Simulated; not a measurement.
# NaMnCl3: orbital moments and g values

What g values does NaMnCl3 have, along which axes, and how far do they hang on the level of theory?

Calculated with an electronic-structure code; DFT, PBE+U, plane-wave PAW, PAW set soft_2, collinear spin, scalar-relativistic.

**1. The starting structure**

Symmetry: R-3, No. 148, trigonal system. The conventional cell has a = 6.591 Å, b = 6.591 Å, c = 18.627 Å, α = 90.00°, β = 90.00°, γ = 120.00°. Nearest to Mn lie 6 Cl at 2.52 to 2.59 Å. Nearest to Cl lie 2 Mn at 2.52 to 2.59 Å and 2 Na at 2.72 to 2.90 Å. Nearest to Na lie 6 Cl at 2.72 to 2.90 Å. Farther neighbours and most contacts between anions are not listed.

The structure is an entry of the Crystallography Open Database.

The 2 Mn moments of the cell that is run start parallel. In a paramagnet exchange averages the ions' tensors into one line, which the cell's tensor stands for; it tells nothing where the spins pair up instead.

**2. Ground state and spin-orbit pass**

One collinear run gives the spin density, also at the nuclei; a second pass then couples the two spin channels by spin-orbit coupling for several directions of the moment, which gives orbital moments and direction energies. U = 4 eV on Mn is meant to offset the tendency of semilocal functionals to spread the spin.

input.yaml

```yaml
crystal:
  lattice:
    - [3.2955, 1.9026578121, 6.209]
    - [-3.2955, 1.9026578121, 6.209]
    - [0.0, -3.8053156242, 6.209]
  atoms:
    - { symbol: Mn, position: [0.6593, 0.6593, 0.6593], spin: 5.0 }
    - { symbol: Mn, position: [0.3407, 0.3407, 0.3407], spin: 5.0 }
    - { symbol: Cl, position: [0.2831, 0.9328, 0.551] }
    - { symbol: Cl, position: [0.9328, 0.551, 0.2831] }
    - { symbol: Cl, position: [0.551, 0.2831, 0.9328] }
    - { symbol: Cl, position: [0.7169, 0.0672, 0.449] }
    - { symbol: Cl, position: [0.0672, 0.449, 0.7169] }
    - { symbol: Cl, position: [0.449, 0.7169, 0.0672] }
    - { symbol: Na, position: [0.8551, 0.8551, 0.8551] }
    - { symbol: Na, position: [0.1449, 0.1449, 0.1449] }
magnetization:
  spin_polarized: true
kpoints:
  mp_grid: { grid: [4, 4, 4] }
scf:
  lower_state_search: "off"
  occupations: { method: fermi_dirac, width: 0.01 }
hamiltonian:
  xc: pbe
  hubbard: [{ species: Mn, l: d, u_eff: 4 }]
output:
  efg:
    contact_densities: true
    quadrupole_moments_barn: { Mn: 0.33, Cl: -0.08112, Na: 0.104 }
  forces: true
  eigenstates:
    nscf_kmesh: { grid: [4, 4, 4] }
    top_band: c107
    magnetocrystalline_anisotropy:
      directions:
# [... lines on directions and stored grids left out ...]
```

Command:

```
$ dft run input.yaml --threads 2 --pin off --max-ram 5120MiB --backend cpu --events-out ev --progress --plain --runs-dir out
```

Numbers of over 12 decimals in the logs are rounded to 6 here.

Log:

```text
[...]
Engine: dft, aarch64-unknown-linux-gnu
Pseudopotentials: kind: paw
Pseudopotential: Mn, paw, valence charge 15, recommended cutoff 420 eV (normal), Mn.paw
Pseudopotential: Cl, paw, valence charge 7, recommended cutoff 420 eV (normal), Cl.paw
Pseudopotential: Na, paw, valence charge 9, recommended cutoff 420 eV (normal), Na.paw
Functional definition: PBE
  parameter kappa = 0.804
  parameter beta = 0.066725
  exchange = pbe_x(kappa = kappa, mu = beta*pi^2/3)
  correlation = pbe_c(beta = beta)
Crystal: 10 atoms, lattice volume = 233.590 Å³
Basis set: ecut = 420 eV, 4497 PW (Γ), exchange–correlation on 100×100×100 points (8 copies of the dense FFT grid, shifted against one another)
Bands: 60, of which v1, the nominal top of the filled ones, is band 45 counted from 1 (44 counted from 0)
Symmetry: 6 space group operations
Space group: R-3 (ITA 148), of the structure as read, at distance tolerance 6.2e-5 Å
Magnetic group: BNS 148.17 (UNI 1247), of the structure as read, at distance tolerance 6.2e-5 Å
k-points: 14 of 64
Non-local potential: Mn, projectors of the file, l = 0: 3, l = 1: 2, l = 2: 3, l = 3: 1
Non-local potential: Cl, projectors of the file, l = 0: 2, l = 1: 2, l = 2: 2
Non-local potential: Na, projectors of the file, l = 0: 3, l = 1: 2, l = 2: 1
PAW form: soft (Blöchl's): semilocal exchange-correlation on the pseudo side does not see the compensation charge
PAW one-centre angular grid: Mn, 590 points (default); XC on 64 Gauss nodes
PAW one-centre angular grid: Cl, 110 points (default); XC on 64 Gauss nodes
PAW one-centre angular grid: Na, 110 points (default); XC on 64 Gauss nodes
Initial density: superposition of atomic densities (chi_scale 0.1, normalization cell, long waves kept (reshape's long-wave potential 0.01 eV rms))
Starting moments: Σ|m| = 10 μB on 2 of 10 sites
Initial wavefunctions: pseudopotential atomic-orbital guess
Functional: x = pbe(κ = 0.804, μ = 0.219515), c = pbe(β = 0.066725)
SCF iter   1: F=—  HF=-17270.052178 eV  |F-HF|=—  |Δ(HF+E_count)|=         —  Δρ=1.05e-1 (↑5.91e-2 ↓1.05e-1)  dr2=7.03e1  dr2_m=1.50e0  M=9.975 μB ∫|m|=9.975 μB  β_m=0.30  ethr=3.10e-3  ⟨swp⟩=7.8  Hψ=6821  notcnv=0  defer=3
preconditioner: auto → Resta (q_TF=auto, 2.327 Å⁻¹)  ε∞=4.2  [insulator: Δε(μ)=0.056 eV  Ē_g=10.345 eV  σ=0.010 eV  W_gap=0.88  n_scr=58 (ndim 8)  ℏωp=18.5 eV  f_vac=0.035  D(μ)=2.38/eV (n_scr^D=14)  ε∞_Penn≈4.2]
spin=Collinear: Resta preconditioning applied to the charge; magnetization (m = ρ↑ − ρ↓) channel mixes plain (no charge-response kernel on spin).
SCF iter   2: F=—  HF=-17260.969582 eV  |F-HF|=—  |Δ(HF+E_count)|=    9.08e0  Δρ=1.48e-2 (↑1.48e-2 ↓1.44e-2)  dr2=1.97e0  dr2_m=1.58e-2  M=10.000 μB ∫|m|=10.002 μB  β_m=0.30  ethr=3.10e-3  ⟨swp⟩=4.0  Hψ=4197  notcnv=0  defer=192
Mixer restart at iter 2: flushing history
spin-set hold released at iteration 2 (the charge has settled, or the pull on large starting moments outlasts its swing): the magnetisation degrees of freedom join the quasi-Newton model from the next iteration; the mixer history was flushed
SCF iter   3: F=—  HF=-17260.479046 eV  |F-HF|=—  |Δ(HF+E_count)|=   4.91e-1  Δρ=9.87e-3 (↑9.87e-3 ↓9.74e-3)  dr2=1.08e0  dr2_m=9.02e-3  M=10.000 μB ∫|m|=10.003 μB  β_m=0.58  ethr=2.19e-3  ⟨swp⟩=2.1  Hψ=1907  notcnv=0  defer=190
SCF iter   4: F=—  HF=-17260.107100 eV  |F-HF|=—  |Δ(HF+E_count)|=   3.72e-1  Δρ=3.09e-3 (↑3.09e-3 ↓2.69e-3)  dr2=1.10e-1  dr2_m=1.13e-3  M=10.000 μB ∫|m|=10.011 μB  β_m=0.69  ethr=1.20e-3  ⟨swp⟩=3.1  Hψ=3096  notcnv=0  defer=190
SCF iter   5: F=—  HF=-17260.091056 eV  |F-HF|=—  |Δ(HF+E_count)|=   1.60e-2  Δρ=1.04e-3 (↑1.04e-3 ↓7.86e-4)  dr2=1.03e-2  dr2_m=1.75e-4  M=10.000 μB ∫|m|=10.015 μB  β_m=0.73  ethr=1.22e-4  ⟨swp⟩=3.6  Hψ=3013  notcnv=0  defer=191
SCF iter   6: F=—  HF=-17260.090953 eV  |F-HF|=—  |Δ(HF+E_count)|=   1.03e-4  Δρ=3.93e-4 (↑3.93e-4 ↓3.72e-4)  dr2=1.50e-3  dr2_m=5.10e-6  M=10.000 μB ∫|m|=10.015 μB  β_m=0.79  ethr=1.14e-5  ⟨swp⟩=3.0  Hψ=3103  notcnv=0  defer=194
SCF iter   7: F=—  HF=-17260.092120 eV  |F-HF|=—  |Δ(HF+E_count)|=   1.17e-3  Δρ=1.93e-4 (↑1.93e-4 ↓1.39e-4)  dr2=3.07e-4  dr2_m=5.04e-6  M=10.000 μB ∫|m|=10.015 μB  β_m=0.90  ethr=1.67e-6  ⟨swp⟩=2.5  Hψ=3010  notcnv=0  defer=194
SCF iter   8: F=—  HF=-17260.092392 eV  |F-HF|=—  |Δ(HF+E_count)|=   2.72e-4  Δρ=4.98e-5 (↑4.98e-5 ↓2.75e-5)  dr2=1.35e-5  dr2_m=7.73e-7  M=10.000 μB ∫|m|=10.015 μB  β_m=0.95  ethr=3.41e-7  ⟨swp⟩=2.0  Hψ=2692  notcnv=0  defer=194
SCF iter   9: F=—  HF=-17260.092283 eV  |F-HF|=—  |Δ(HF+E_count)|=   1.09e-4  Δρ=1.51e-5 (↑1.51e-5 ↓1.28e-5)  dr2=2.22e-6  dr2_m=1.27e-8  M=10.000 μB ∫|m|=10.015 μB  β_m=0.97  ethr=1.50e-8  ⟨swp⟩=2.1  Hψ=2632  notcnv=0  defer=194
SCF iter  10: F=—  HF=-17260.092286 eV  |F-HF|=—  |Δ(HF+E_count)|=   3.36e-6  Δρ=5.75e-6 (↑5.75e-6 ↓3.01e-6)  dr2=1.71e-7  dr2_m=9.57e-9  M=10.000 μB ∫|m|=10.015 μB  β_m=0.99  ethr=2.47e-9  ⟨swp⟩=2.0  Hψ=2248  notcnv=0  defer=194
SCF iter  11: F=-17260.092286 eV  HF=-17260.092286 eV  |F-HF|=1.38e-8  |Δ(HF+E_count)|=   2.02e-7  Δρ=9.63e-7 (↑9.63e-7 ↓9.52e-7)  dr2=1.38e-8  dr2_m=9.28e-12  M=10.000 μB ∫|m|=10.015 μB  ethr=1.11e-10  ⟨swp⟩=17.3  Hψ=12103  notcnv=0
SCF 1 converged in 11 iterations: F = -17260.092286 eV  dr2 = 1.38e-8
  greatest PAW one-centre occupation: 1.003 electrons in one spin orbital (limit 2), on the Mn atom at site 1 (counted from 0), in its partial waves of l = 1
NSCF: frozen V_eff on 14 k-points
Magnetocrystalline anisotropy: 0 of 14 k-points coupled
Magnetocrystalline anisotropy: 14 of 14 k-points coupled
SCF converged after 11 iterations
Magnetization: 10.0000 μB (50.0000 up, 40.0000 down)
Absolute magnetization: 10.0147 μB (∫|ρ↑−ρ↓|, with the PAW one-centre terms)
Spin contamination: 0.0152 ħ² per cell (⟨S²⟩ above its minimum at these occupations)
Per-site moments (μB) at R_I (Å): [(4.480942, 1.039269), (4.480942, 1.039269), (0.039787, 1.039269), (0.039787, 1.039269), (0.039787, 1.039269), (0.039787, 1.039269), (0.039787, 1.039269), (0.039787, 1.039269), (0.00365353, 1.121457), (0.00365353, 1.121457)]
Free energy (F): -17260.092286 eV
Harris-Foulkes:  -17260.092286 eV  (|F-HF|=1.38e-8)
Internal energy: -17260.092286 eV  (E = F + TS)
E sigma→0 (E₀):  -17260.092286 eV
Fermi energy:    4.941453 eV
[...]
--- Forces (eV/Å), atoms counted from 1 ---
  atom   1  Mn     0.00000000     0.00000000     0.02078935
  atom   2  Mn    -0.00000000    -0.00000000    -0.02078935
  atom   3  Cl    -0.05134618    -0.02178951    -0.10512653
  atom   4  Cl     0.00680282     0.05536185    -0.10512653
  atom   5  Cl     0.04454336    -0.03357234    -0.10512653
  atom   6  Cl     0.05134618     0.02178951     0.10512653
  atom   7  Cl    -0.00680282    -0.05536185     0.10512653
  atom   8  Cl    -0.04454336     0.03357234     0.10512653
  atom   9  Na     0.00000000     0.00000000    -0.03940250
  atom  10  Na     0.00000000    -0.00000000     0.03940250
  max |Σ_I F_I| component: 3.47e-17 eV/Å
--- PAW observables at the nuclei: V_zz in 10²¹ V/m², potentials from the cell's mean, atoms counted from 1 ---
  atom   1  Mn V_zz =    +0.276369   η = 0.0000   by run symmetry: allowed   C_q = +2.2052 MHz
            electrostatic potential = -3022.838487 V   contact ρ = 87779.331897 e/Å³   contact ρ_s (e/Å³): all electrons -3.748772, valence +5.924183
  atom   2  Mn V_zz =    +0.276369   η = 0.0000   by run symmetry: allowed   C_q = +2.2052 MHz
            electrostatic potential = -3022.838487 V   contact ρ = 87779.331897 e/Å³   contact ρ_s (e/Å³): all electrons -3.748772, valence +5.924183
[...]
atom   5  Cl V_zz =    -6.427357   η = 0.3981   by run symmetry: allowed   C_q = +12.6071 MHz
            electrostatic potential = -1773.487172 V   contact ρ = 24093.965360 e/Å³   contact ρ_s (e/Å³): all electrons +0.754494, valence +0.762551
  atom   6  Cl V_zz =    -6.427357   η = 0.3981   by run symmetry: allowed   C_q = +12.6071 MHz
            electrostatic potential = -1773.487172 V   contact ρ = 24093.965360 e/Å³   contact ρ_s (e/Å³): all electrons +0.754494, valence +0.762551
  atom   7  Cl V_zz =    -6.427357   η = 0.3981   by run symmetry: allowed   C_q = +12.6071 MHz
            electrostatic potential = -1773.487172 V   contact ρ = 24093.965360 e/Å³   contact ρ_s (e/Å³): all electrons +0.754494, valence +0.762551
  atom   8  Cl V_zz =    -6.427357   η = 0.3981   by run symmetry: allowed   C_q = +12.6071 MHz
            electrostatic potential = -1773.487172 V   contact ρ = 24093.965360 e/Å³   contact ρ_s (e/Å³): all electrons +0.754494, valence +0.762551
[...]
--- Band table (eV; the first three rows and the last of 28) ---
[...]
Occupation matrices written to <dir>
```

Wall time 2.1 min (2 threads of Arm Neoverse V1, shared host); peak memory 1.1 GiB; 4.2 min of CPU time.

The cell carries 10.00 μB, S = 5/2 on each ion. Mn (atom 2) has 6 Cl at 2.52 to 2.59 Å round it and 4.48 μB in its sphere.

Energies and orbital moments by direction:

```
direction  energy (meV)  orbital moment (μB)  on atom 2 (μB)
  [1 0 0]        0.0000               0.0011          0.0006
  [0 1 0]        0.0000               0.0011          0.0006
  [0 0 1]       -0.0186               0.0013          0.0007
  [1 1 0]        0.0000               0.0011          0.0006
  [1 0 1]       -0.0093               0.0012          0.0007
  [0 1 1]       -0.0093               0.0012          0.0007
  [1 1 1]       -0.0062               0.0012          0.0007
```

With g(n) = 2.0023 + L(n)/S, L and S summed over the cell's ions (S = 5), fitted to a symmetric tensor and averaged over the point group, the principal values are:

g = 2.0026, isotropic.

The direction energies per ion, fitted to a tensor and divided by S(S − 1/2), give D = -449 MHz.

Isotropic hyperfine couplings from the spin density at the nuclei:

```
atom  nucleus  atoms with this value  A_iso (MHz)
   1     ⁵⁵Mn                      2       -122.7
   3     ³⁵Cl                      6          9.8
   9     ²³Na                      2          2.1
```

The ion's own value rests on core polarisation and comes out too small in this program at this level.

**3. Levels and settings side by side**

No level is known beforehand to be right for these quantities, so the functional, U and numerical settings are varied. All functionals run on PAW datasets made for PBE.

Times are on 2 threads of Arm Neoverse V1, shared host.

```
                            run   mesh     time  moment (μB)      g₁      g₂      g₃  D (MHz)  A_iso ⁵⁵Mn (MHz)  A_iso ³⁵Cl (MHz)
                  PBE+U Mn 4 eV  4×4×4  2.1 min         5.00  2.0025  2.0025  2.0026     -449            -122.7               9.8
                            PBE  4×4×4  2.1 min         5.00  2.0038  2.0038  2.0039     -770            -124.2              12.0
                  PBE+U Mn 6 eV  4×4×4  2.1 min         5.00  2.0021  2.0021  2.0021     -349            -121.5               8.8
PBE+U Mn 4 eV, smearing 0.05 eV  4×4×4  2.1 min         5.00  2.0025  2.0025  2.0026     -449            -122.7               9.8
               PBEsol+U Mn 4 eV  4×4×4  2.2 min         5.00  2.0025  2.0025  2.0026     -461            -125.9               9.4
```

**4. Outcome**

```yaml
spin: S = 5/2 on Mn (as for Mn²⁺ high-spin d⁵), 6 Cl at 2.52 to 2.59 Å
g: 2.0026 (mean; the three values lie within 0.0002)
d: -449 MHz
a_iso_on_mn_atom_1: -122.7 MHz (⁵⁵Mn)
a_iso_on_cl_atom_3: 9.8 MHz (³⁵Cl)
a_iso_on_na_atom_9: 2.1 MHz (²³Na), unsettled: 1.7 to 3.0 over the runs
```

**Reading.** As a paramagnet of local spins, NaMnCl3 has S = 5/2 on each ion and g = 2.0026 (mean; the three values lie within 0.0002), with D = -449 MHz (PBE+U Mn 4 eV); the run puts the contact coupling on Mn at -123 MHz. The shift from the free-electron value is small, as for a half-filled shell without orbital momentum. D < 0: the spin prefers the main axis. The mean g shift is +0.001 at U = 0 eV, +0.000 at U = 4 eV and -0.000 at U = 6 eV. The run with smearing 0.05 eV moves g by less than 0.0001. Over the levels the principal g values move by up to 0.0017. Over the levels whose D holds up it spans -770 MHz to -349 MHz. Orbital moments are counted in the atomic spheres alone. The contact coupling of a d ion comes from core polarisation, which the runs underestimate, at times by more than half, by the functional and perhaps by the program's treatment of the core; the orbital part of the hyperfine coupling isn't included. The parallel pattern is a device, not a claim about the crystal's order. In it the couplings also hold the fields sent by neighbouring ions, which cancel in part in other patterns, so they aren't those of a dilute ion. In a concentrated magnet the direction energies also hold anisotropic exchange, and the dipolar anisotropy, which can be as large as this, is left out, so the crystal's easy axis can differ.

[Logs are printed without paths, hosts, clocks, repeated set-up lines and the standing remarks that a program may print on its own settings, such as how far it seeks lower states.]

[Hosts, paths, dates, database ids (printed as entryN), source tags and the programs' standing remarks are cut or masked in the printed files.]

[A later check with an all-electron program, on Mn²⁺ in one crystal, gave about the same coupling, so for Mn the shortfall against experiment is probably not the program's treatment of the core; other ions were not checked so.]
